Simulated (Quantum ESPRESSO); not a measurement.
## Nd2O3: which magnetic order is lowest

Does Nd2O3 prefer parallel or opposed moments, or none?

Program: Quantum ESPRESSO 7.5. Level of theory: PBE with U = 3.6 eV on Nd f (atomic projectors); plane waves with SSSP 1.3 efficiency PBE potentials, no spin-orbit coupling. Results are calculated unless marked as measured.

## (1) Set-up

The structure is trigonal, space group P-3m1 (No. 164). The conventional cell has a = 3.847 Å, b = 3.847 Å, c = 6.020 Å, α = 90.00°, β = 90.00°, γ = 120.00°. Nearest to Nd lie 7 O at 2.31 to 2.68 Å. Nearest to O lie 4 Nd at 2.31 to 2.39 Å. Nearest to O lie 6 Nd at 2.68 Å. Farther neighbours and most contacts between anions are not listed.

The cell comes from Materials Project 2023-11-01, a database of computed structures, and need not be the stable phase.

## (2) Run 1, typed as ferro ++

The signs are those of the starting moments on the seeded atoms, the atoms that are given a moment.

pw.in

```
&CONTROL
  calculation = 'scf'
  prefix = 'pwscf'
  outdir = './tmp'
  pseudo_dir = './pseudo'
  disk_io = 'nowf'
/
&SYSTEM
  ibrav = 0
  nat = 5
  ntyp = 2
  ecutwfc = 55
  ecutrho = 440
  nbnd = 35
  occupations = 'smearing'
  smearing = 'fd'
  degauss = 0.00734986
  nspin = 2
  starting_magnetization(1) = 0.2143
  starting_magnetization(2) = 0
/
&ELECTRONS
  conv_thr = 1d-08
  electron_maxstep = 150
  mixing_beta = 0.3
/
ATOMIC_SPECIES
Nd    144.2420 Nd.paw.z_14.atompaw.wentzcovitch.v1.2.upf
O      15.9990 O.pbe-n-kjpaw_psl.0.1.UPF
CELL_PARAMETERS angstrom
   3.8471623259    0.0000000000    0.0000000000
  -1.9235811630    3.3317403067    0.0000000000
   0.0000000000    0.0000000000    6.0204154300
ATOMIC_POSITIONS crystal
Nd      0.6666666700    0.3333333300    0.7521399400
Nd      0.3333333300    0.6666666700    0.2478600600
O       0.6666666700    0.3333333300    0.3548371600
O       0.3333333300    0.6666666700    0.6451628400
O       0.0000000000    0.0000000000    0.0000000000
K_POINTS automatic
6 6 6 0 0 0
HUBBARD {atomic}
U Nd-4f 3.6000
```

Started as:

```sh
$ OMP_NUM_THREADS=1 mpirun -n 4 pw.x -nk 4 -in pw.in > pw.out
```

Output:

```text
Program PWSCF v.7.5 starts

     file Nd.paw.z_14.atompaw.wentzcovitch.v1.2.upf: wavefunction(s)  6S 0P 5D 0D 0F renormalized
     file O.pbe-n-kjpaw_psl.0.1.UPF: wavefunction(s)  2P renormalized
     Message from routine setup:
     using ibrav=0 with symmetry is DISCOURAGED, use correct ibrav instead

     K-points division:     npool     =       4
     Subspace diagonalization in iterative solution of the eigenvalue problem:

     G-vector sticks info
     --------------------
     sticks:   dense  smooth     PW     G-vecs:    dense   smooth      PW
     Sum        1615     805    241                81177    28721    4661

     Using Slab Decomposition

     bravais-lattice index     =            0
     lattice parameter (alat)  =       7.2701  a.u.
     unit-cell volume          =     520.7565 (a.u.)^3
     number of atoms/cell      =            5
     number of atomic types    =            2
     number of electrons       =        46.00
     number of Kohn-Sham states=           35
     kinetic-energy cutoff     =      55.0000  Ry
     charge density cutoff     =     440.0000  Ry
     scf convergence threshold =      1.0E-08
     mixing beta               =       0.3000
     number of iterations used =            8  plain     mixing
     Exchange-correlation= SLA  PW   PBX  PBC
                           (   1   4   3   4   0   0   0)
     Hubbard projectors: atomic
     Hubbard parameters of DFT+U (Dudarev formulation) in eV:
     U(Nd-4f) =  3.6000

     Internal variables: lda_plus_u =T, lda_plus_u_kind = 0

     Internal variables: orbital_resolved =F, hub_pot_fix =F, apply_U = F

     celldm(1)=   7.270083  celldm(2)=   0.000000  celldm(3)=   0.000000
     celldm(4)=   0.000000  celldm(5)=   0.000000  celldm(6)=   0.000000

     crystal axes: (cart. coord. in units of alat)
               a(1) = (   1.000000   0.000000   0.000000 )
               a(2) = (  -0.500000   0.866025   0.000000 )
               a(3) = (   0.000000   0.000000   1.564898 )

     reciprocal axes: (cart. coord. in units 2 pi/alat)
               b(1) = (  1.000000  0.577350 -0.000000 )
               b(2) = (  0.000000  1.154701  0.000000 )
               b(3) = (  0.000000 -0.000000  0.639019 )

     PseudoPot. # 1 for Nd read from file:
     Nd.paw.z_14.atompaw.wentzcovitch.v1.2.upf
     Pseudo is Projector augmented-wave + core cor, Zval = 14.0
     Generated using ATOMPAW code
     Shape of augmentation charge: BESSEL
     Using radial grid of 1105 points,  8 beta functions with:
                l(1) =   0
                l(2) =   0
                l(3) =   1
                l(4) =   1
                l(5) =   2
                l(6) =   2
                l(7) =   3
                l(8) =   3
     Q(r) pseudized with 0 coefficients

     PseudoPot. # 2 for O  read from file:
     O.pbe-n-kjpaw_psl.0.1.UPF
     Pseudo is Projector augmented-wave + core cor, Zval =  6.0
     Generated using "atomic" code by A. Dal Corso  v.5.0.99 svn rev. 10869
     Shape of augmentation charge: BESSEL
     Using radial grid of 1095 points,  4 beta functions with:
                l(1) =   0
                l(2) =   0
                l(3) =   1
                l(4) =   1
     Q(r) pseudized with 0 coefficients

     atomic species   valence    mass     pseudopotential
     Nd               14.00   144.24200     Nd( 1.00)
     O                 6.00    15.99900     O ( 1.00)

     Starting magnetic structure
     atomic species   magnetization
     Nd              0.214
     O               0.000

     12 Sym. Ops., with inversion, found

   Cartesian axes

     site n.     atom                  positions (alat units)
         1        Nd     tau(   1) = (   0.5000000   0.2886751   1.1770221  )
         2        Nd     tau(   2) = (  -0.0000000   0.5773503   0.3878756  )
         3        O      tau(   3) = (   0.5000000   0.2886751   0.5552839  )
         4        O      tau(   4) = (  -0.0000000   0.5773503   1.0096138  )
         5        O      tau(   5) = (   0.0000000   0.0000000   0.0000000  )

     number of k points=    34  Fermi-Dirac smearing, width (Ry)=  0.0073
                       cart. coord. in units 2pi/alat
        k(    1) = (   0.0000000   0.0000000   0.0000000), wk =   0.0046296
        k(    2) = (   0.0000000   0.0000000   0.1065032), wk =   0.0092593
        k(    3) = (   0.0000000   0.0000000   0.2130065), wk =   0.0092593
        k(    4) = (   0.0000000   0.0000000  -0.3195097), wk =   0.0046296
        k(    5) = (   0.0000000   0.1924501   0.0000000), wk =   0.0277778
        [... 29 further k-points ...]

     Dense  grid:    81177 G-vectors     FFT dimensions: (  50,  50,  75)

     Smooth grid:    28721 G-vectors     FFT dimensions: (  36,  36,  54)

     Generating pointlists ...
     new r_m :   0.2480 (alat units)  1.8027 (a.u.) for type    1
     new r_m :   0.2480 (alat units)  1.8027 (a.u.) for type    2

     Initial potential from superposition of free atoms

     starting charge      45.9876, renormalised to      46.0000

     STARTING HUBBARD OCCUPATIONS:

     =================== HUBBARD OCCUPATIONS ===================
     ------------------------ ATOM    1 ------------------------
     Tr[ns(  1)] (up, down, total) =   3.00000  0.00000  3.00000
     Atomic magnetic moment for atom   1 =   3.00000
     [... lines left out ...]
     ------------------------ ATOM    2 ------------------------
     Tr[ns(  2)] (up, down, total) =   3.00000  0.00000  3.00000
     Atomic magnetic moment for atom   2 =   3.00000
     [... lines left out ...]
     Number of occupied Hubbard levels =    6.0000

     Atomic wfc used for Hubbard projectors are NOT orthogonalized

     Starting wfcs are   76 randomized atomic wfcs
     Checking if some PAW data can be deallocated...

     Self-consistent Calculation

     iteration #  1     ecut=    55.00 Ry     beta= 0.30
     Davidson diagonalization with overlap
     ethr =  1.00E-02,  avg # of iterations =  1.9

     =================== HUBBARD OCCUPATIONS ===================
     ------------------------ ATOM    1 ------------------------
     Tr[ns(  1)] (up, down, total) =   3.02883  0.07250  3.10133
     Atomic magnetic moment for atom   1 =   2.95633
     [... lines left out ...]
     ------------------------ ATOM    2 ------------------------
     Tr[ns(  2)] (up, down, total) =   3.02883  0.07250  3.10133
     Atomic magnetic moment for atom   2 =   2.95633
     [... lines left out ...]
     Number of occupied Hubbard levels =    6.2027

     total energy              =   -1199.57912104 Ry
     estimated scf accuracy    <       1.80058475 Ry

     total magnetization       =     6.00 Bohr mag/cell
     absolute magnetization    =     6.30 Bohr mag/cell

     iteration #  2     ecut=    55.00 Ry     beta= 0.30
     Davidson diagonalization with overlap
     ethr =  3.91E-03,  avg # of iterations =  2.0

     total energy              =   -1199.98157333 Ry
     estimated scf accuracy    <       0.34538846 Ry

     total magnetization       =     6.00 Bohr mag/cell
     absolute magnetization    =     7.19 Bohr mag/cell

     iteration #  3     ecut=    55.00 Ry     beta= 0.30
     Davidson diagonalization with overlap
     ethr =  7.51E-04,  avg # of iterations =  1.6

     total energy              =   -1200.08274435 Ry
     estimated scf accuracy    <       0.17744146 Ry

     total magnetization       =     6.00 Bohr mag/cell
     absolute magnetization    =     6.66 Bohr mag/cell

     [... further iterations left out ...]

     iteration # 42     ecut=    55.00 Ry     beta= 0.30
     Davidson diagonalization with overlap
     ethr =  5.82E-10,  avg # of iterations =  4.3

     total energy              =   -1200.27874035 Ry
     estimated scf accuracy    <       0.00000027 Ry

     total magnetization       =     6.00 Bohr mag/cell
     absolute magnetization    =     6.37 Bohr mag/cell

     iteration # 43     ecut=    55.00 Ry     beta= 0.30
     Davidson diagonalization with overlap
     ethr =  5.82E-10,  avg # of iterations =  2.2

     total energy              =   -1200.27874058 Ry
     estimated scf accuracy    <       0.00000004 Ry

     total magnetization       =     6.00 Bohr mag/cell
     absolute magnetization    =     6.37 Bohr mag/cell

     iteration # 44     ecut=    55.00 Ry     beta= 0.30
     Davidson diagonalization with overlap
     ethr =  7.91E-11,  avg # of iterations =  4.6

     total energy              =   -1200.27874060 Ry
     estimated scf accuracy    <       0.00000002 Ry

     total magnetization       =     6.00 Bohr mag/cell
     absolute magnetization    =     6.37 Bohr mag/cell

     iteration # 45     ecut=    55.00 Ry     beta= 0.30
     Davidson diagonalization with overlap
     ethr =  3.57E-11,  avg # of iterations =  4.4

     Magnetic moment per site  (integrated on atomic sphere of radius R)
     atom   1 (R=0.248)  charge=  9.3894  magn=  2.8967
     atom   2 (R=0.248)  charge=  9.3894  magn=  2.8967
     atom   3 (R=0.248)  charge=  6.1866  magn= -0.0562
     atom   4 (R=0.248)  charge=  6.1866  magn= -0.0562
     atom   5 (R=0.248)  charge=  6.0134  magn= -0.0652

     End of self-consistent calculation

     =================== HUBBARD OCCUPATIONS ===================
     ------------------------ ATOM    1 ------------------------
     Tr[ns(  1)] (up, down, total) =   3.15480  0.11748  3.27227
     Atomic magnetic moment for atom   1 =   3.03732
     [... lines left out ...]
     ------------------------ ATOM    2 ------------------------
     Tr[ns(  2)] (up, down, total) =   3.15480  0.11748  3.27227
     Atomic magnetic moment for atom   2 =   3.03732
     [... lines left out ...]
     Number of occupied Hubbard levels =    6.5445

     [... lines left out ...]
     the Fermi energy is    12.1347 ev

!    total energy              =   -1200.27874069 Ry
     total all-electron energy =     -1526.819418 Ry
     estimated scf accuracy    <          5.0E-09 Ry
     smearing contrib. (-TS)   =      -0.01730081 Ry
     internal energy E=F+TS    =   -1200.26143988 Ry

     The total energy is F=E-TS. E is the sum of the following terms:
     one-electron contribution =     -49.67336084 Ry
     hartree contribution      =      65.02827437 Ry
     xc contribution           =     -50.87623666 Ry
     ewald contribution        =    -276.93813444 Ry
     Hubbard energy            =       0.18823982 Ry
     one-center paw contrib.   =    -887.99022213 Ry

     total magnetization       =     6.00 Bohr mag/cell
     absolute magnetization    =     6.37 Bohr mag/cell

     convergence has been achieved in  45 iterations

=------------------------------------------------------------------------------=
   JOB DONE.
=------------------------------------------------------------------------------=
```

Elapsed: 6 min, on 4 MPI ranks of Arm Neoverse V1, shared host; peak memory 1.3 GiB; 24 min of CPU time.

Spin moment in the atom's sphere by atom:

```
atom  spin moment in the atom's sphere (μB)
 Nd1                                   2.90
 Nd2                                   2.90
  O3                                  -0.06
  O4                                  -0.06
  O5                                  -0.07
```

This step gave:

| Item | Value |
| --- | --- |
| smearing term TS | 0.2354 eV |
| magnetization | 6 μB |
| absolute magnetization | 6.37 μB |
| final state | ferromagnetic |

(Part 1 of 2 ends here.)

[Logs and program files are shortened in this print: banners, set-up blocks, solver, clock and traceback lines can be left out without a mark of their own.]

[Logs are printed without paths, hosts, clocks, repeated set-up lines and the standing remarks that a program may print on its own settings, such as how far it seeks lower states.]

[Hosts, paths, dates, database ids (printed as entryN), source tags and the programs' standing remarks are cut or masked in the printed files.]

[Where a cell is said to come from a database of computed structures, the database is the Materials Project.]
